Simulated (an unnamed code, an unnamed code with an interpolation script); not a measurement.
# Zr3N4 (I-43d): what limits a Wannier interpolation of GW, part 2 of 2

Aim: vary the Wannier model and the GW settings for Zr3N4 (I-43d) and see what the interpolated bands lose.

unnamed code; maximally localised Wannier functions, LDA, plane waves, PAW; PAW set soft_1. Known limits of the many-body steps: not at the basis limit; no spin-orbit coupling; coarse k mesh.

So far. Step 3 (Wannier model on 4×4×4): Near the gap the model misses directly solved bands by 0.8 meV r.m.s. and by 3 meV at most in the window tested. This tests the starting bands, not the corrections carried with them. Step 5 (G0W0: 4×4×4 mesh, 638 empty bands, screening to 150 eV …): The G0W0 gap on the mesh is 1.276 eV.

### Step 6. G0W0: 2×2×2 mesh, 638 empty bands, screening to 150 eV, PAW set soft_1 files

Level of this step: G0W0 on LDA, plane waves, PAW; PAW set soft_1 (unnamed code).

input.yaml

```yaml
crystal:
  lattice:
    - [-3.37, 3.37, 3.37]
    - [3.37, -3.37, 3.37]
    - [3.37, 3.37, -3.37]
  atoms:
    - { symbol: Zr, position: [0.25, 0.625, 0.375] }
    - { symbol: Zr, position: [0.375, 0.25, 0.625] }
    - { symbol: Zr, position: [0.75, 0.875, 0.125] }
    - { symbol: Zr, position: [0.125, 0.75, 0.875] }
    - { symbol: Zr, position: [0.625, 0.375, 0.25] }
    - { symbol: Zr, position: [0.875, 0.125, 0.75] }
    - { symbol: "N", position: [0.126, 0.126, 0.126] }
    - { symbol: "N", position: [0.874, 0.5, 0.0] }
    - { symbol: "N", position: [0.5, 0.0, 0.374] }
    - { symbol: "N", position: [0.0, 0.874, 0.5] }
    - { symbol: "N", position: [0.374, 0.5, 0.0] }
    - { symbol: "N", position: [0.626, 0.626, 0.626] }
    - { symbol: "N", position: [0.0, 0.374, 0.5] }
    - { symbol: "N", position: [0.5, 0.0, 0.874] }
kpoints:
  mp_grid: { grid: [2, 2, 2] }
hamiltonian:
  xc: lda
  pseudopotentials: { kind: paw, paw: { folder: soft_1 }, xc_functional: pbe }
scf:
  occupations: { method: fixed }
gw:
  n_empty_bands: 638
  ecut_chi: 150.0
  qp_bands: [v24, c8]
  screening: { model: contour_deformation }
```

The run is started by

```sh
$ dft run input.yaml --threads 3 --pin off --max-ram 92160MiB --backend cuda --events-out ev --progress --plain --runs-dir out --devices 1 --max-vram 13GiB
```

Numbers of over 12 decimals in the logs are rounded to 6 here.

The program printed:

```text
GPUs: using 1 of 1 available (devices: 1).
[...]
GPU FFT provider: cuFFT
GPU libraries: cuBLAS 13.8.2, cuFFT 12.4.0, cuSOLVER 12.3.4
Crystal: 14 atoms, lattice volume = 153.091 Å³
Basis set: ecut = 420 eV, 3043 PW (Γ)
Bands: 70, of which v1, the nominal top of the filled ones, is band 56 counted from 1 (55 counted from 0)
Symmetry: 24 space group operations
[...]
k-points: 3 of 8
[...]
0    40     11.4837   -21.3663     3.9016   -17.3231  0.7137    11.3417    11.3422  root
[...]
2    61     19.2563   -12.3693    -5.2040   -18.3034  0.7568    19.9968    19.9863  root
     2    62     19.2563   -12.3693    -5.2040   -18.3034  0.7568    19.9968    19.9863  root
     2    63     19.6041   -12.2773    -5.7416   -18.8228  0.7559    20.4219    20.4081  root
     2    64     19.6041   -12.2773    -5.7416   -18.8228  0.7559    20.4219    20.4081  root
[key lines of the parts left out:]
SCF converged after 8 iterations
Free energy (F): -27479.985928 eV
Fermi energy:    15.888760 eV
```

The job ended after 23 s (1 × NVIDIA H100 80GB HBM3 (shared by 6 runs) with 3 threads of AMD EPYC 7R13 (Zen 3), shared host; peak memory 1.4 GiB; 31 s of CPU time).

The G0W0 gap on the mesh is 1.253 eV.

### Step 7. G0W0: 4×4×4 mesh, 296 empty bands, screening to 90 eV, PAW set soft_1 files

input.yaml: that of step 6 with these lines changed.

```diff
@@ -21,3 +21,3 @@
 kpoints:
-  mp_grid: { grid: [2, 2, 2] }
+  mp_grid: { grid: [4, 4, 4] }
 hamiltonian:
@@ -28,4 +28,4 @@
 gw:
-  n_empty_bands: 638
-  ecut_chi: 150.0
+  n_empty_bands: 296
+  ecut_chi: 90
   qp_bands: [v24, c8]
```

The program printed:

```text
GPUs: using 1 of 1 available (devices: 1).
[...]
GPU FFT provider: cuFFT
GPU libraries: cuBLAS 13.8.2, cuFFT 12.4.0, cuSOLVER 12.3.4
Crystal: 14 atoms, lattice volume = 153.091 Å³
Basis set: ecut = 420 eV, 3043 PW (Γ)
Bands: 70, of which v1, the nominal top of the filled ones, is band 56 counted from 1 (55 counted from 0)
Symmetry: 24 space group operations
[...]
k-points: 8 of 64 (time reversal used)
[...]
0    40     11.4830   -21.3052     4.0674   -17.3235  0.7236    11.5686    11.5688  root
[...]
7    61     19.2555   -12.4355    -4.8410   -18.3041  0.7648    20.3031    20.2830  root
     7    62     19.2555   -12.4355    -4.8410   -18.3041  0.7648    20.3031    20.2830  root
     7    63     19.6024   -12.2993    -5.4350   -18.8224  0.7631    20.7159    20.6905  root
     7    64     19.6024   -12.2993    -5.4350   -18.8224  0.7631    20.7159    20.6905  root
[key lines of the parts left out:]
SCF converged after 8 iterations
Free energy (F): -27480.056887 eV
Fermi energy:    15.887459 eV
```

Run time: 65 s. Hardware: 1 × NVIDIA H100 80GB HBM3 (shared by 6 runs) with 3 threads; peak memory 1.5 GiB; 1.7 min of CPU time.

The G0W0 gap on the mesh is 1.138 eV.

### Step 8. G0W0: 4×4×4 mesh, 638 empty bands, screening to 150 eV, plasmon pole, PAW set soft_1 files

input.yaml: that of step 7 with these lines changed.

```diff
@@ -28,5 +28,5 @@
 gw:
-  n_empty_bands: 296
-  ecut_chi: 90
+  n_empty_bands: 638
+  ecut_chi: 150.0
   qp_bands: [v24, c8]
-  screening: { model: contour_deformation }
+  screening: { model: godby_needs }
```

The program printed:

```text
GPUs: using 1 of 1 available (devices: 1).
[...]
GPU FFT provider: cuFFT
GPU libraries: cuBLAS 13.8.2, cuFFT 12.4.0, cuSOLVER 12.3.4
Crystal: 14 atoms, lattice volume = 153.091 Å³
Basis set: ecut = 420 eV, 3043 PW (Γ)
Bands: 70, of which v1, the nominal top of the filled ones, is band 56 counted from 1 (55 counted from 0)
Symmetry: 24 space group operations
[...]
k-points: 8 of 64 (time reversal used)
[...]
0    40     11.4830   -21.3052     3.7520   -17.3235  0.7829    11.2531    11.2534  root
[...]
7    61     19.2555   -12.4355    -5.0230   -18.3041  0.8017    20.1040    20.1010  root
     7    62     19.2555   -12.4355    -5.0230   -18.3041  0.8017    20.1040    20.1010  root
     7    63     19.6024   -12.2993    -5.5884   -18.8224  0.8036    20.5411    20.5370  root
     7    64     19.6024   -12.2993    -5.5884   -18.8224  0.8036    20.5411    20.5370  root
[key lines of the parts left out:]
SCF converged after 8 iterations
Free energy (F): -27480.056887 eV
Fermi energy:    15.887459 eV
```

It took 3.1 min on 1 × NVIDIA H100 80GB HBM3 (shared by 6 runs) with 3 threads; peak memory 4.6 GiB.

The G0W0 gap on the mesh is 1.215 eV.

### Step 9. Interpolated results

Times are wall times on 1 × NVIDIA H100 80GB HBM3 (shared by 6 runs) with 3 threads of AMD EPYC 7R13 (Zen 3), shared host, good to a factor of about two.

```tsv
GW mesh	empty bands	cutoff (eV)	frequency	gap on mesh (eV)	gap over zone (eV)	direct gap (eV)	valence width (eV)	GW time
4×4×4	638	150	contour deformation	1.276	1.276	1.276	6.276	2.1 min
2×2×2	638	150	contour deformation	1.253	1.253	1.253	6.259	23 s
4×4×4	296	90	contour deformation	1.138	1.138	1.138	6.449	65 s
4×4×4	638	150	plasmon pole	1.215	1.215	1.215	6.599	3.1 min
```

### Step 10. What came out

```json
{"4×4×4 mesh, 638 empty bands, screening to 150 eV, PAW set soft_1 files": "1.28 eV", "2×2×2 mesh, 638 empty bands, screening to 150 eV, PAW set soft_1 files": "1.25 eV", "4×4×4 mesh, 296 empty bands, screening to 90 eV, PAW set soft_1 files": "1.14 eV", "4×4×4 mesh, 638 empty bands, screening to 150 eV, plasmon pole, PAW set soft_1 files": "1.22 eV"}
```

The largest change, −0.14 eV in the gap over the zone, comes with 4×4×4 mesh, 296 empty bands, screening to 90 eV, PAW set soft_1 files. The first run is a reference, not a converged one, and where a row moves several settings no single cause can be named. Rows on another GW mesh add that mesh's corrections to the bands of the one model. Coarser Wannier mesh (4×4×4): the miss near the gap goes from under 1 (the model on 8×8×8) to under 1 meV and the total spread from 78.8 to 75.0 Å². Nothing frozen (4×4×4): the miss near the gap goes from under 1 (the model on 4×4×4) to 5 meV and the total spread from 75.0 to 74.8 Å². With 2×2×2 mesh, 638 empty bands, screening to 150 eV, PAW set soft_1 files the gap over the zone moves by −0.02 eV and that on the mesh by −0.02 eV. With 4×4×4 mesh, 296 empty bands, screening to 90 eV, PAW set soft_1 files the gap over the zone moves by −0.14 eV and that on the mesh by −0.14 eV. With 4×4×4 mesh, 638 empty bands, screening to 150 eV, plasmon pole, PAW set soft_1 files the gap over the zone moves by −0.06 eV and that on the mesh by −0.06 eV. Gaps over the zone and on the mesh differ where an edge lies off the mesh, or where a GW run starts from another density: the starting gap over the zone is 0.621 eV, on the GW meshes it is 0.621 eV. The 4×4×4 mesh is coarse for this cell (its supercell is 23 Å along the shortest edge). The RPA ε∞ on it, from the LDA start, is 12.15; such meshes misread the long-range screening, most where the gap is narrow. The many-body steps are scalar-relativistic: spin-orbit coupling is not in them.

[Paths, hosts, dates, memory and timing lines, banners, echoed tables and standing remarks are left out of the program output.]

[Logs are printed without paths, hosts, clocks, repeated set-up lines and the standing remarks that a program may print on its own settings, such as how far it seeks lower states.]

[Runs of the session that timed out or met a known fault of the program may be left out.]

[Hosts, paths, dates, database ids (printed as entryN), source tags and the programs' standing remarks are cut or masked in the printed files.]
